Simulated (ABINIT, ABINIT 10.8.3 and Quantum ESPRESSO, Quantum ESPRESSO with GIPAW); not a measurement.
**NMR shieldings of LiBr in space group Fm-3m by two methods**

Wanted: shieldings of LiBr in space group Fm-3m from two unrelated programs, to see how far they agree and what the ZORA terms of the valence add.

Program: ABINIT 10.8.3 and Quantum ESPRESSO with GIPAW. Level of theory: DFT, plane-wave PAW; levels as the steps name them. Results are calculated unless marked as measured.

## 1. Starting point

It takes space group Fm-3m (No. 225, cubic). Conventional cell: a = 5.501 Å, b = 5.501 Å, c = 5.501 Å, α = 90.00°, β = 90.00°, γ = 90.00°. Nearest to Br lie 6 Li at 2.75 Å. Nearest to Li lie 6 Br at 2.75 Å. Farther neighbours and most contacts between anions are not listed.

## 2. GIPAW: ground state

The first road is linear response to a uniform field, which keeps the symmetry and yields every site at once.

A patched development version of Quantum ESPRESSO; PAW files made with ld1.x from the pslibrary 1.0.0 recipes.

Input file scf.in:

```
&control
  calculation = 'scf'
  prefix = 'x'
  outdir = './tmp/'
  pseudo_dir = './'
/
&system
  ibrav = 0
  nat = 2
  ntyp = 2
  ecutwfc = 65
  ecutrho = 390
  nbnd = 12
/
&electrons
  conv_thr = 1.0d-10
  mixing_beta = 0.7
  electron_maxstep = 100
/
ATOMIC_SPECIES
  Br 79.904 Br.pbe-dn-kjpaw_psl.1.0.0-gipaw.UPF
  Li 6.940 Li.pbe-sl-kjpaw_psl.1.0.0-gipaw.UPF
CELL_PARAMETERS angstrom
  0.00000000 2.75065000 2.75065000
  2.75065000 0.00000000 2.75065000
  2.75065000 2.75065000 0.00000000
ATOMIC_POSITIONS crystal
  Br 0.50000000 0.50000000 0.50000000
  Li 0.00000000 0.00000000 0.00000000
K_POINTS automatic
  5 5 5 0 0 0
```

Started as:

```bash
> mpirun -np 4 pw.x -nk 4 -in scf.in > scf.out
```

Numbers of over 12 decimals in the logs are rounded to 6 here.

Output:

```text
[...]
as large as its charge; the limit is 4.5
     Functions over the limit replaced by smooth ones with the moment of the charge, as mend_augmentation asks: 1
     This moves results (see INPUT_PW). Waves and levels in the save fit builds from 8.0dev_s219 on
     using ibrav=0 with symmetry is DISCOURAGED, use correct ibrav instead

     bravais-lattice index     =            0
     lattice parameter (alat)  =       7.3510  a.u.
     unit-cell volume          =     280.8876 (a.u.)^3
     number of atoms/cell      =            2
     number of atomic types    =            2
     number of electrons       =        20.00
     number of Kohn-Sham states=           12
     kinetic-energy cutoff     =      65.0000  Ry
     charge density cutoff     =     390.0000  Ry
     scf convergence threshold =      1.0E-10
     mixing beta               =       0.7000
     number of iterations used =            8  plain     mixing
     Exchange-correlation= SLA-PW-PBX-PBC
                           (   1   4   3   4   0   0   0)
[...]
Br               17.00    79.90400     Br( 1.00)
     Li                3.00     6.94000     Li( 1.00)

     48 Sym. Ops., with inversion, found
[...]
number of k points=    10
[...]
Dense  grid:    36613 G-vectors     FFT dimensions: (  48,  48,  48)

     Smooth grid:    19795 G-vectors     FFT dimensions: (  40,  40,  40)

     Initial potential from superposition of free atoms

     starting charge      19.9954, renormalised to      20.0000
     Starting wfcs are   14 randomized atomic wfcs

     Self-consistent Calculation

     iteration #  1     ecut=    65.00 Ry     beta= 0.70
     Davidson diagonalization with overlap
     ethr =  1.00E-02,  avg # of iterations =  4.2

     Threshold (ethr) on eigenvalues was too large:
     Diagonalizing with lowered threshold

     Davidson diagonalization with overlap
     ethr =  7.42E-05,  avg # of iterations =  4.8

     total energy              =    -466.14746213 Ry
     estimated scf accuracy    <       0.01248998 Ry

     iteration #  2     ecut=    65.00 Ry     beta= 0.70
     Davidson diagonalization with overlap
     ethr =  6.24E-05,  avg # of iterations =  2.0

     total energy              =    -466.15012495 Ry
     estimated scf accuracy    <       0.00133548 Ry

     iteration #  3     ecut=    65.00 Ry     beta= 0.70
[...]
total energy              =    -466.15054415 Ry
     estimated scf accuracy    <       0.00007360 Ry

     iteration #  4     ecut=    65.00 Ry     beta= 0.70
[...]
total energy              =    -466.15056806 Ry
     estimated scf accuracy    <       0.00000305 Ry

     iteration #  5     ecut=    65.00 Ry     beta= 0.70
[...]
total energy              =    -466.15056912 Ry
     estimated scf accuracy    <       0.00000009 Ry

     iteration #  6     ecut=    65.00 Ry     beta= 0.70
     Davidson diagonalization with overlap
     ethr =  4.32E-10,  avg # of iterations =  3.4

     total energy              =    -466.15056916 Ry
     estimated scf accuracy    <          1.8E-09 Ry

     iteration #  7     ecut=    65.00 Ry     beta= 0.70
     Davidson diagonalization with overlap
     ethr =  8.79E-12,  avg # of iterations =  4.0

     The highest empty levels of an scf can be off by 1 eV or more

     End of self-consistent calculation
     [one-electron energies left out]

     highest occupied, lowest unoccupied level (ev):     2.9308    7.8668

!    total energy              =    -466.15056916 Ry
     total all-electron energy =     -5228.210499 Ry
     estimated scf accuracy    <          8.3E-11 Ry

     The total energy is the sum of the following terms:
     one-electron contribution =    -279.97690482 Ry
     hartree contribution      =     133.83255234 Ry
     xc contribution           =     -34.22469343 Ry
     ewald contribution        =    -142.11703649 Ry
     one-center paw contrib.   =    -143.66448676 Ry

     convergence has been achieved in   7 iterations
[...]
JOB DONE.
```

It took 3.8 s on 4 MPI ranks of Arm Neoverse V2, shared host; peak memory 0.42 GiB.

## 3. GIPAW: response

Input file nmr.in:

```
&inputgipaw
  job = 'nmr'
  prefix = 'x'
  tmp_dir = './tmp/'
  restart_mode = 'from_scratch'
  verbosity = 'low'
  q_gipaw = 0.01
  spline_ps = .true.
  conv_threshold = 1.0d-14
  use_nmr_macroscopic_shape = .false.
  pawproj(1) = .true.
  pawproj(2) = .true.
/
```

Started as:

```bash
> mpirun -np 4 gipaw.x -in nmr.in > nmr.out
```

Output:

```text
[banner, memory and clock lines left out]
[a note of our patched build left out]

     Parallelizing q-star over 1 images

     IMPORTANT: XC functional enforced from input :
     Exchange-correlation= PBE
                           (   1   4   3   4   0   0   0)
     Any further DFT definition will be discarded
     Please, verify this is what you really want

     In Br.pbe-dn-kjpaw_psl.1.0.0-gipaw.UPF the largest augmentation function (projectors 1 and 2, L = 0) is 11.1 times
     as large as its charge; the limit is 4.5
     Functions over the limit replaced by smooth ones with the moment of the charge, as in the saved run: 1

[...]
alpha_pv=    117.6191 eV

     spline_ps is .false., expect some extrapolation errors

     q-space interpolation up to    78.00 Rydberg

     GIPAW job: nmr
     NMR macroscopic correction: no
[...]
Computing the magnetic susceptibility     isolve=0    ethr=  0.1000E-13
     Starting from scratch
     k-point #    1 of    10      pool #  1    cpu time:       0.5
[...]
End of magnetic susceptibility calculation

     f-sum rule (1st term):
           -11.2495         -0.0000          0.0000
             0.0000        -11.2495          0.0000
            -0.0000          0.0000        -11.2495

     f-sum rule (2nd term):
            -0.0313          0.0000          0.0000
             0.0000         -0.0313          0.0000
             0.0000          0.0000         -0.0313

     f-sum rule (should be   -11.2503):
           -11.2808         -0.0000          0.0000
             0.0000        -11.2808          0.0000
            -0.0000          0.0000        -11.2808

[... susceptibilities left out ...]
     Contributions to the NMR chemical shifts: -------------------------------

     Macroscopic shape contribution in ppm:                    0.00
             0.0000          0.0000          0.0000
             0.0000          0.0000          0.0000
             0.0000          0.0000          0.0000

     Core contribution in ppm:

     Atom  1  Br  pos: (  0.707107  0.707107  0.707107)  core sigma:        2721.38
     Atom  2  Li  pos: (  0.000000  0.000000  0.000000)  core sigma:           0.00

     Bare contribution in ppm:

     Atom  1  Br  pos: (  0.707107  0.707107  0.707107)  bare sigma:         100.02
[...]
Atom  2  Li  pos: (  0.000000  0.000000  0.000000)  bare sigma:           9.91
[...]
Diamagnetic contribution in ppm:

     Atom  1  Br  pos: (  0.707107  0.707107  0.707107)  dia sigma:         341.09
[...]
Atom  2  Li  pos: (  0.000000  0.000000  0.000000)  dia sigma:          71.58
[...]
Paramagnetic contribution in ppm:

     Atom  1  Br  pos: (  0.707107  0.707107  0.707107)  para sigma:         -85.40
[...]
Atom  2  Li  pos: (  0.000000  0.000000  0.000000)  para sigma:          -1.47
[...]
Paramagnetic US occ-occ contribution in ppm:

     Atom  1  Br  pos: (  0.707107  0.707107  0.707107)  para_oo sigma:          -1.37
[...]
Atom  2  Li  pos: (  0.000000  0.000000  0.000000)  para_oo sigma:          -0.00
[...]
Paramagnetic US L_R Q_R contribution in ppm:

     Atom  1  Br  pos: (  0.707107  0.707107  0.707107)  para_lq sigma:        -544.84
[...]
Atom  2  Li  pos: (  0.000000  0.000000  0.000000)  para_lq sigma:          -0.08
[...]
Total NMR chemical shifts in ppm: ---------------------------------------
     (adopting the Simpson convention for anisotropy and asymmetry)-----------

     Atom  1  Br  pos: (  0.707107  0.707107  0.707107)  Total sigma:        2530.88
[...]
Br      1    anisotropy:      0.00    eta:    0.0000
[...]
Atom  2  Li  pos: (  0.000000  0.000000  0.000000)  Total sigma:          79.94
[...]
Li      2    anisotropy:     -0.00    eta:    0.0000
[...]
```

The job ended after 35 s (4 MPI ranks; peak memory 0.29 GiB).

[end of part 1 of 2]

[Banner, clock, file and dataset-listing lines were taken out of the logs.]

[Logs are printed without paths, hosts, clocks, repeated set-up lines and the standing remarks that a program may print on its own settings, such as how far it seeks lower states.]

[Hosts, paths, dates, database ids (printed as entryN), source tags and the programs' standing remarks are cut or masked in the printed files.]

[This study's Quantum ESPRESSO runs used a patched development version (8.0dev).]
